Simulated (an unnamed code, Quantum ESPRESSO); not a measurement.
## BaO2: band edges in two programs

Aim: do two plane-wave programs agree on the gap, masses and deformation potentials of BaO2?

Program: Quantum ESPRESSO 7.5 and the unnamed code. Level of theory: DFT LDA, scalar-relativistic, plane waves, GBRV ultrasoft pseudopotentials, in the first sound run; inputs show where later runs differ. Results are calculated unless marked as measured.

## 1. The structure

Symmetry: Cmmm, No. 65, orthorhombic system. Conventional cell: a = 3.909 Å, b = 6.816 Å, c = 3.460 Å, α = 90.00°, β = 90.00°, γ = 90.00°. Ba has 12 O at 2.71 to 3.18 Å nearest. Nearest to O lie 1 O at 1.48 Å and 6 Ba at 2.71 to 3.18 Å. Farther neighbours and most contacts between anions are not listed.

## 2. Ground state, Quantum ESPRESSO

The self-consistent density of the unstrained cell, on which its band runs build.

File scf.in:

```
 &control
    calculation='scf',
    prefix='x',
    outdir='./tmp',
    pseudo_dir='./pseudo',
    tprnfor=.true.,
    tstress=.true.,
 /
 &system
    ibrav=0,
    nat=3,
    ntyp=2,
    ecutwfc=45.0,
    ecutrho=270.0,
    occupations='fixed',
    nbnd=13,
 /
 &electrons
    conv_thr=1.0d-12,
    mixing_beta=0.7,
    electron_maxstep=100,
 /
ATOMIC_SPECIES
 Ba    137.3270  Ba.upf
 O      15.9990  O.upf
CELL_PARAMETERS angstrom
     1.954274262   -3.408227219    0.000000000
     1.954274262    3.408227219    0.000000000
     0.000000000    0.000000000    3.460118279
ATOMIC_POSITIONS crystal
 Ba     0.000000000   0.000000000   0.000000000
 O      0.391342786   0.608657214   0.500000000
 O      0.608657214   0.391342786   0.500000000
K_POINTS automatic
 8 8 6 0 0 0
```

Launch:

```console
OMP_NUM_THREADS=1 mpirun -n 4 pw.x -nk 4 -in scf.in > scf.out
```

The program printed:

```text
Program PWSCF v.7.5

     This program is part of the open-source Quantum ESPRESSO suite
     for quantum simulation of materials; please cite
         "P. Giannozzi et al., J. Phys.:Condens. Matter 21 395502 (2009);
         "P. Giannozzi et al., J. Phys.:Condens. Matter 29 465901 (2017);
         "P. Giannozzi et al., J. Chem. Phys. 152 154105 (2020);
     in publications or presentations arising from this work. More details at

     Message from routine setup:
     using ibrav=0 with symmetry is DISCOURAGED, use correct ibrav instead

     G-vector sticks info
     --------------------
     sticks:   dense  smooth     PW     G-vecs:    dense   smooth      PW
     Sum        1031     677    223                23345    12655    2369

     Using Slab Decomposition

     bravais-lattice index     =            0
     lattice parameter (alat)  =       7.4243  a.u.
     unit-cell volume          =     311.0510 (a.u.)^3
     number of atoms/cell      =            3
     number of atomic types    =            2
     number of electrons       =        22.00
     number of Kohn-Sham states=           13
     kinetic-energy cutoff     =      45.0000  Ry
     charge density cutoff     =     270.0000  Ry
     scf convergence threshold =      1.0E-12
     mixing beta               =       0.7000
     number of iterations used =            8  plain     mixing
     Exchange-correlation= SLA  PZ   NOGX NOGC
                           (   1   1   0   0   0   0   0)

     celldm(1)=   7.424291  celldm(2)=   0.000000  celldm(3)=   0.000000
     celldm(4)=   0.000000  celldm(5)=   0.000000  celldm(6)=   0.000000

     crystal axes: (cart. coord. in units of alat)
               a(1) = (   0.497427  -0.867506   0.000000 )
               a(2) = (   0.497427   0.867506   0.000000 )
               a(3) = (   0.000000   0.000000   0.880714 )

     reciprocal axes: (cart. coord. in units 2 pi/alat)
               b(1) = (  1.005173 -0.576365  0.000000 )
               b(2) = (  1.005173  0.576365 -0.000000 )
               b(3) = ( -0.000000  0.000000  1.135443 )

     PseudoPot. # 1 for Ba read from file:
     ./pseudo/Ba.upf
     Pseudo is Ultrasoft + core correction, Zval = 10.0
     Using radial grid of  907 points,  7 beta functions with:
                l(1) =   0
                l(2) =   0
                l(3) =   1
                l(4) =   1
                l(5) =   2
                l(6) =   2
                l(7) =   3
     Q(r) pseudized with  6 coefficients,  rinner =    1.700   1.700   1.700
                                                       1.700   1.700   1.700
                                                       1.700

     PseudoPot. # 2 for O  read from file:
     ./pseudo/O.upf
     Pseudo is Ultrasoft + core correction, Zval =  6.0
     Using radial grid of  737 points,  5 beta functions with:
                l(1) =   0
                l(2) =   0
                l(3) =   1
                l(4) =   1
                l(5) =   2
     Q(r) pseudized with  8 coefficients,  rinner =    0.900   0.900   0.900
                                                       0.900   0.900

     atomic species   valence    mass     pseudopotential
     Ba               10.00   137.32700     Ba( 1.00)
     O                 6.00    15.99900     O ( 1.00)

      8 Sym. Ops., with inversion, found

   Cartesian axes

     site n.     atom                  positions (alat units)
         1        Ba     tau(   1) = (   0.0000000   0.0000000   0.0000000  )
         2        O      tau(   2) = (   0.4974270   0.1885215   0.4403569  )
         3        O      tau(   3) = (   0.4974270  -0.1885215   0.4403569  )

     number of k points=    84
                       cart. coord. in units 2pi/alat
        k(    1) = (   0.0000000   0.0000000   0.0000000), wk =   0.0052083
        k(    2) = (   0.0000000   0.0000000   0.1892404), wk =   0.0104167
        k(    3) = (   0.0000000   0.0000000   0.3784809), wk =   0.0104167
        k(    4) = (   0.0000000   0.0000000  -0.5677213), wk =   0.0052083
        k(    5) = (   0.1256466   0.0720456   0.0000000), wk =   0.0208333
        k(    6) = (   0.1256466   0.0720456   0.1892404), wk =   0.0416667
        k(    7) = (   0.1256466   0.0720456   0.3784809), wk =   0.0416667
        k(    8) = (   0.1256466   0.0720456  -0.5677213), wk =   0.0208333
        k(    9) = (   0.2512931   0.1440913   0.0000000), wk =   0.0208333
        k(   10) = (   0.2512931   0.1440913   0.1892404), wk =   0.0416667
        k(   11) = (   0.2512931   0.1440913   0.3784809), wk =   0.0416667
        k(   12) = (   0.2512931   0.1440913  -0.5677213), wk =   0.0208333
        k(   13) = (   0.3769397   0.2161369   0.0000000), wk =   0.0208333
        k(   14) = (   0.3769397   0.2161369   0.1892404), wk =   0.0416667
        k(   15) = (   0.3769397   0.2161369   0.3784809), wk =   0.0416667
        k(   16) = (   0.3769397   0.2161369  -0.5677213), wk =   0.0208333
[...]
k(   77) = (   0.0000000  -0.4322738   0.0000000), wk =   0.0104167
        k(   78) = (   0.0000000  -0.4322738   0.1892404), wk =   0.0208333
        k(   79) = (   0.0000000  -0.4322738   0.3784809), wk =   0.0208333
        k(   80) = (   0.0000000  -0.4322738  -0.5677213), wk =   0.0104167
        k(   81) = (  -1.0051726   0.0000000   0.0000000), wk =   0.0052083
        k(   82) = (  -1.0051726   0.0000000   0.1892404), wk =   0.0104167
        k(   83) = (  -1.0051726   0.0000000   0.3784809), wk =   0.0104167
        k(   84) = (  -1.0051726   0.0000000  -0.5677213), wk =   0.0052083

     Dense  grid:    23345 G-vectors     FFT dimensions: (  40,  40,  36)

     Smooth grid:    12655 G-vectors     FFT dimensions: (  32,  32,  27)

     Check: negative core charge=   -0.000002

     Initial potential from superposition of free atoms

     starting charge      21.9873, renormalised to      22.0000

     negative rho (up, down):  9.724E-02 0.000E+00
     Starting wfcs are   21 randomized atomic wfcs

     per-process dynamical memory:    31.2 Mb

     Self-consistent Calculation

     iteration #  1     ecut=    45.00 Ry     beta= 0.70
     Davidson diagonalization with overlap
     ethr =  1.00E-02,  avg # of iterations =  2.0

     negative rho (up, down):  9.221E-02 0.000E+00

     total energy              =    -134.88898153 Ry
     estimated scf accuracy    <       0.35201364 Ry

     iteration #  2     ecut=    45.00 Ry     beta= 0.70
     Davidson diagonalization with overlap
     ethr =  1.60E-03,  avg # of iterations =  4.2

     negative rho (up, down):  8.973E-02 0.000E+00

     total energy              =    -134.93296536 Ry
[...]
6.4048   8.0205   8.6292  13.6258  14.7282

          k = 0.3769 0.2161-0.5677 (  1600 PWs)   bands (ev):

   -16.3956 -11.3806  -4.5890  -3.0050  -2.5488  -1.4077   3.7617   6.1380
     6.2266   7.7520   8.4409  13.8863  14.9300

          k =-0.5026-0.2882 0.0000 (  1584 PWs)   bands (ev):

[...]
k =-0.5026-0.2882 0.1892 (  1588 PWs)   bands (ev):

[...]
k =-0.5026-0.2882 0.3785 (  1586 PWs)   bands (ev):

[...]
k =-0.5026-0.2882-0.5677 (  1592 PWs)   bands (ev):

[...]
k = 0.2513 0.0000 0.0000 (  1578 PWs)   bands (ev):

[...]
k = 0.2513 0.0000 0.1892 (  1579 PWs)   bands (ev):

[...]
k = 0.2513 0.0000 0.3785 (  1586 PWs)   bands (ev):

[...]
k = 0.2513 0.0000-0.5677 (  1582 PWs)   bands (ev):

[...]
k = 0.3769 0.0720 0.0000 (  1572 PWs)   bands (ev):

[...]
k = 0.3769 0.0720-0.5677 (  1584 PWs)   bands (ev):

[...]
k = 0.5026 0.1441-0.5677 (  1598 PWs)   bands (ev):

[...]
k =-0.3769-0.3602 0.0000 (  1577 PWs)   bands (ev):

[...]
k =-0.3769-0.3602 0.1892 (  1584 PWs)   bands (ev):

[...]
k =-0.3769-0.3602 0.3785 (  1591 PWs)   bands (ev):

[...]
k =-0.3769-0.3602-0.5677 (  1602 PWs)   bands (ev):

[...]
k =-0.2513-0.2882 0.0000 (  1579 PWs)   bands (ev):

[...]
k =-0.2513-0.2882 0.1892 (  1579 PWs)   bands (ev):

[...]
k =-0.2513-0.2882 0.3785 (  1590 PWs)   bands (ev):

[...]
k =-0.2513-0.2882-0.5677 (  1588 PWs)   bands (ev):

[...]
k =-0.1256-0.2161 0.0000 (  1579 PWs)   bands (ev):

[...]
k =-0.1256-0.2161 0.1892 (  1583 PWs)   bands (ev):

[...]
k =-0.1256-0.2161 0.3785 (  1589 PWs)   bands (ev):

[...]
k =-0.1256-0.2161-0.5677 (  1574 PWs)   bands (ev):

[...]
k = 0.0000-0.1441 0.0000 (  1578 PWs)   bands (ev):

[...]
k = 0.0000-0.1441 0.1892 (  1579 PWs)   bands (ev):

[...]
k = 0.0000-0.1441 0.3785 (  1575 PWs)   bands (ev):

[...]
k = 0.0000-0.1441-0.5677 (  1560 PWs)   bands (ev):

[...]
k = 0.5026 0.0000 0.1892 (  1583 PWs)   bands (ev):

[...]
k = 0.5026 0.0000 0.3785 (  1587 PWs)   bands (ev):

[...]
k = 0.5026 0.0000-0.5677 (  1608 PWs)   bands (ev):

[...]
k = 0.6282 0.0720 0.0000 (  1588 PWs)   bands (ev):

[...]
k = 0.6282 0.0720 0.1892 (  1588 PWs)   bands (ev):

[...]
k = 0.6282 0.0720 0.3785 (  1585 PWs)   bands (ev):

[...]
k = 0.6282 0.0720-0.5677 (  1604 PWs)   bands (ev):

[...]
k =-0.2513-0.4323 0.0000 (  1579 PWs)   bands (ev):

[...]
k =-0.2513-0.4323 0.1892 (  1585 PWs)   bands (ev):

[...]
k =-0.2513-0.4323 0.3785 (  1588 PWs)   bands (ev):

[...]
k =-0.2513-0.4323-0.5677 (  1602 PWs)   bands (ev):

[...]
k =-0.1256-0.3602 0.0000 (  1577 PWs)   bands (ev):

[...]
k =-0.1256-0.3602 0.1892 (  1582 PWs)   bands (ev):

[...]
k =-0.1256-0.3602 0.3785 (  1587 PWs)   bands (ev):

[...]
k =-0.1256-0.3602-0.5677 (  1588 PWs)   bands (ev):

[...]
k = 0.0000-0.2882 0.0000 (  1580 PWs)   bands (ev):

[...]
k = 0.0000-0.2882 0.1892 (  1587 PWs)   bands (ev):

[...]
k = 0.0000-0.2882 0.3785 (  1588 PWs)   bands (ev):

[...]
k = 0.0000-0.2882-0.5677 (  1584 PWs)   bands (ev):

[...]
k = 0.7539 0.0000 0.0000 (  1590 PWs)   bands (ev):

[...]
k = 0.7539 0.0000 0.1892 (  1594 PWs)   bands (ev):

[...]
k = 0.7539 0.0000 0.3785 (  1592 PWs)   bands (ev):

[...]
k = 0.7539 0.0000-0.5677 (  1602 PWs)   bands (ev):

[...]
k =-0.1256-0.5043 0.0000 (  1575 PWs)   bands (ev):

[...]
k =-0.1256-0.5043 0.1892 (  1587 PWs)   bands (ev):

[...]
k =-0.1256-0.5043 0.3785 (  1591 PWs)   bands (ev):

[...]
k =-0.1256-0.5043-0.5677 (  1594 PWs)   bands (ev):

[...]
k = 0.0000-0.4323 0.0000 (  1576 PWs)   bands (ev):

   -16.7961 -11.0229  -5.5528  -2.0626  -1.4043  -1.1370   4.6121   5.9669
     5.9823   8.6928   9.2648  11.7039  13.4391

          k = 0.0000-0.4323 0.1892 (  1584 PWs)   bands (ev):

   -16.7069 -11.1054  -5.4265  -1.9107  -1.6542  -1.3801   4.6067   5.4984
     5.5264   8.6788   9.3193  12.5325  13.5696

          k = 0.0000-0.4323 0.3785 (  1591 PWs)   bands (ev):

   -16.5156 -11.2922  -5.1354  -2.1101  -1.8516  -1.5632   4.5861   4.5944
     4.7584   8.7160   9.4366  12.9023  15.0451

          k = 0.0000-0.4323-0.5677 (  1604 PWs)   bands (ev):

   -16.4123 -11.3978  -4.9620  -2.2271  -2.1879  -1.3589   4.1266   4.4187
     4.5927   8.7672   9.4988  12.7368  15.5928

          k =-1.0052 0.0000 0.0000 (  1582 PWs)   bands (ev):

   -16.7668 -11.0046  -5.7683  -2.1093  -1.3648  -1.1005   4.7446   5.9103
     5.9958   8.5262   9.5022  11.9486  13.2572

          k =-1.0052 0.0000 0.1892 (  1588 PWs)   bands (ev):

   -16.6795 -11.0811  -5.6273  -1.9553  -1.5771  -1.4473   4.7910   5.4314
     5.5258   8.5716   9.5481  12.9340  13.0595

          k =-1.0052 0.0000 0.3785 (  1590 PWs)   bands (ev):

   -16.4926 -11.2545  -5.2926  -2.0559  -2.0258  -1.6020   4.5021   4.7206
     4.8777   8.7418   9.6425  12.5132  15.0134

          k =-1.0052 0.0000-0.5677 (  1588 PWs)   bands (ev):

   -16.3920 -11.3528  -5.0836  -2.3377  -2.2704  -1.3935   4.0344   4.3850
     4.8968   8.8800   9.6911  12.1590  16.1137

     highest occupied, lowest unoccupied level (ev):     9.6911   11.3466

!    total energy              =    -135.03137125 Ry
     estimated scf accuracy    <          3.0E-15 Ry

     The total energy is the sum of the following terms:
     one-electron contribution =     -19.33225437 Ry
     hartree contribution      =      23.81137719 Ry
     xc contribution           =     -42.17245476 Ry
     ewald contribution        =     -97.33803931 Ry

     convergence has been achieved in  14 iterations

     negative rho (up, down):  8.786E-02 0.000E+00

     Forces acting on atoms (cartesian axes, Ry/au):

     atom    1 type  1   force =     0.00000000    0.00000000    0.00000000
     atom    2 type  2   force =    -0.00000000    0.00029752    0.00000000
     atom    3 type  2   force =     0.00000000   -0.00029752    0.00000000

     Total force =     0.000421     Total SCF correction =     0.000000

     Computing stress (Cartesian axis) and pressure

     negative rho (up, down):  8.786E-02 0.000E+00
          total   stress  (Ry/bohr**3)                   (kbar)     P=        0.58
   0.00000429   0.00000000   0.00000000            0.63        0.00        0.00
   0.00000000   0.00000248   0.00000000            0.00        0.37        0.00
   0.00000000   0.00000000   0.00000513            0.00        0.00        0.75

     Writing all to output data dir ./tmp/x.save/ :
     XML data file, charge density, pseudopotentials, collected wavefunctions

   JOB DONE.
```

Wall time 8.7 s (4 MPI ranks of Arm Neoverse V2, shared host); peak memory 0.09 GiB.

A gap read on the k-mesh alone can miss the band edges.

Numbers from this step:

| Property | Result |
| --- | --- |
| free energy | -1837.1954 eV |
| energy per atom | -612.3985 eV |
| volume per atom | 15.36 Å³ |
| pressure | 0.05833 GPa |
| gap on the ground-state mesh | 1.655 eV |

At this level the gap is 1.66 eV on the k-mesh of the self-consistent run, which can miss the band edges.

[end of part 1 of 5]

[Launcher and loader lines and one remark on files are left out of these logs.]

[Logs are printed without paths, hosts, clocks, repeated set-up lines and the standing remarks that a program may print on its own settings, such as how far it seeks lower states.]

[Hosts, paths, dates, database ids (printed as entryN), source tags and the programs' standing remarks are cut or masked in the printed files.]
